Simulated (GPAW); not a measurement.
# Li K edge of LiAl3 (Pm-3m): cell size and cost

How large a supercell does the Li K edge of LiAl3 (Pm-3m) need, and what does it cost? The absorber has 12 Al at 2.83 Å (cuboctahedral, site symmetry m-3m).

The runs were made apart and are set side by side; the one with the holes farthest apart serves as the reference. All curves get a further Gaussian of 1.5 eV full width, so that line shapes and meshes matter less.

## 1. Cost and result by level

| run | hole distance (Å) | k mesh | core time | raw zero (eV) | zero less the added terms (eV) | r.m.s. from the reference after the best shift (%) |
| --- | --- | --- | --- | --- | --- | --- |
| GPAW LDA, 8 atoms | 5.7 | 8×8×8 | 2.1 min | 56.8 | 53.5 | 11 |
| GPAW LDA, 16 atoms | 6.9 | 6×6×6 | 9.2 min | 56.9 | 53.5 | - |

Times are from shared hosts. The zero: total-energy differences, less 3.3 eV, the free-atom term for the hole's spin; LDA puts this hole about 1 eV below PBE, itself good to a few eV.

```tsv
E (eV)	GPAW LDA, 8 atoms	GPAW LDA, 16 atoms
-2.00	0.00	0.00
-1.25	0.05	0.03
-0.50	0.25	0.16
0.25	0.57	0.45
1.00	0.76	0.78
1.75	0.77	1.02
2.50	0.79	1.06
3.25	0.85	0.99
4.00	0.99	1.01
4.75	1.21	1.02
5.50	1.45	1.19
6.25	1.61	1.43
7.00	1.54	1.51
7.75	1.35	1.43
8.50	1.17	1.29
9.25	1.03	1.13
10.00	0.92	0.99
10.75	0.88	0.93
11.50	0.95	0.98
12.25	1.09	1.08
13.00	1.22	1.12
13.75	1.28	1.08
14.50	1.21	1.03
15.25	1.06	1.00
16.00	0.91	0.95
16.75	0.78	0.85
17.50	0.67	0.71
18.25	0.59	0.59
19.00	0.50	0.50
19.75	0.42	0.43
20.50	0.36	0.37
21.25	0.32	0.32
22.00	0.32	0.30
22.75	0.32	0.29
23.50	0.33	0.29
24.25	0.33	0.30
25.00	0.32	0.30
25.75	0.31	0.30
26.50	0.30	0.31
27.25	0.30	0.32
28.00	0.31	0.33
28.75	0.34	0.35
29.50	0.39	0.38
```

## 2. Reading

The smallest cell differs from the reference by 11 % r.m.s. after a shift of 0.4 eV at 0.23 of its cost, so it gives the main features but not their heights. Its highest intensity below 16 eV lies at 6.4 eV against 6.9 eV. Whether the reference itself is converged wasn't tested.

 Lifetime broadening is put in by hand, and intensities beyond about 20 eV depend on it. Some cells keep the holes under 6.5 Å apart, so shapes are probably not fully converged. The structures are entries of the Materials Project (computed), used as given.

Measured cost of this study's runs, whether or not they are used above (GPAW, LDA, LiAl3, cutoff 500 eV), on shared hosts:

| run | atoms | k-mesh | spectrum's k-mesh | empty bands | core hole | hardware | wall time |
| --- | --- | --- | --- | --- | --- | --- | --- |
| SCF | 4 | 6×6×6 | – | – | – | 4 MPI ranks of Arm Neoverse V2 | 3.3 s |
| SCF | 16 | 5×5×5 | – | – | – | 4 MPI ranks of Arm Neoverse V2 | 12 s |
| core-level spectrum | 16 | 5×5×5 | 6×6×6 | 154 | XCH | 4 MPI ranks of Arm Neoverse V2 | 2.3 min |
| SCF | 4 | 6×6×6 | – | – | – | 4 MPI ranks of Intel Xeon Platinum 8488C (Sapphire Rapids) | 4.2 s |
| SCF | 8 | 6×6×6 | – | – | – | 4 MPI ranks of Intel Xeon Platinum 8488C (Sapphire Rapids) | 7.7 s |
| core-level spectrum | 8 | 6×6×6 | 8×8×8 | 79 | XCH | 4 MPI ranks of Intel Xeon Platinum 8488C (Sapphire Rapids) | 32 s |

[Logs are printed without paths, hosts, clocks, repeated set-up lines and the standing remarks that a program may print on its own settings, such as how far it seeks lower states.]

[Hosts, paths, dates, database ids (printed as entryN), source tags and the programs' standing remarks are cut or masked in the printed files.]
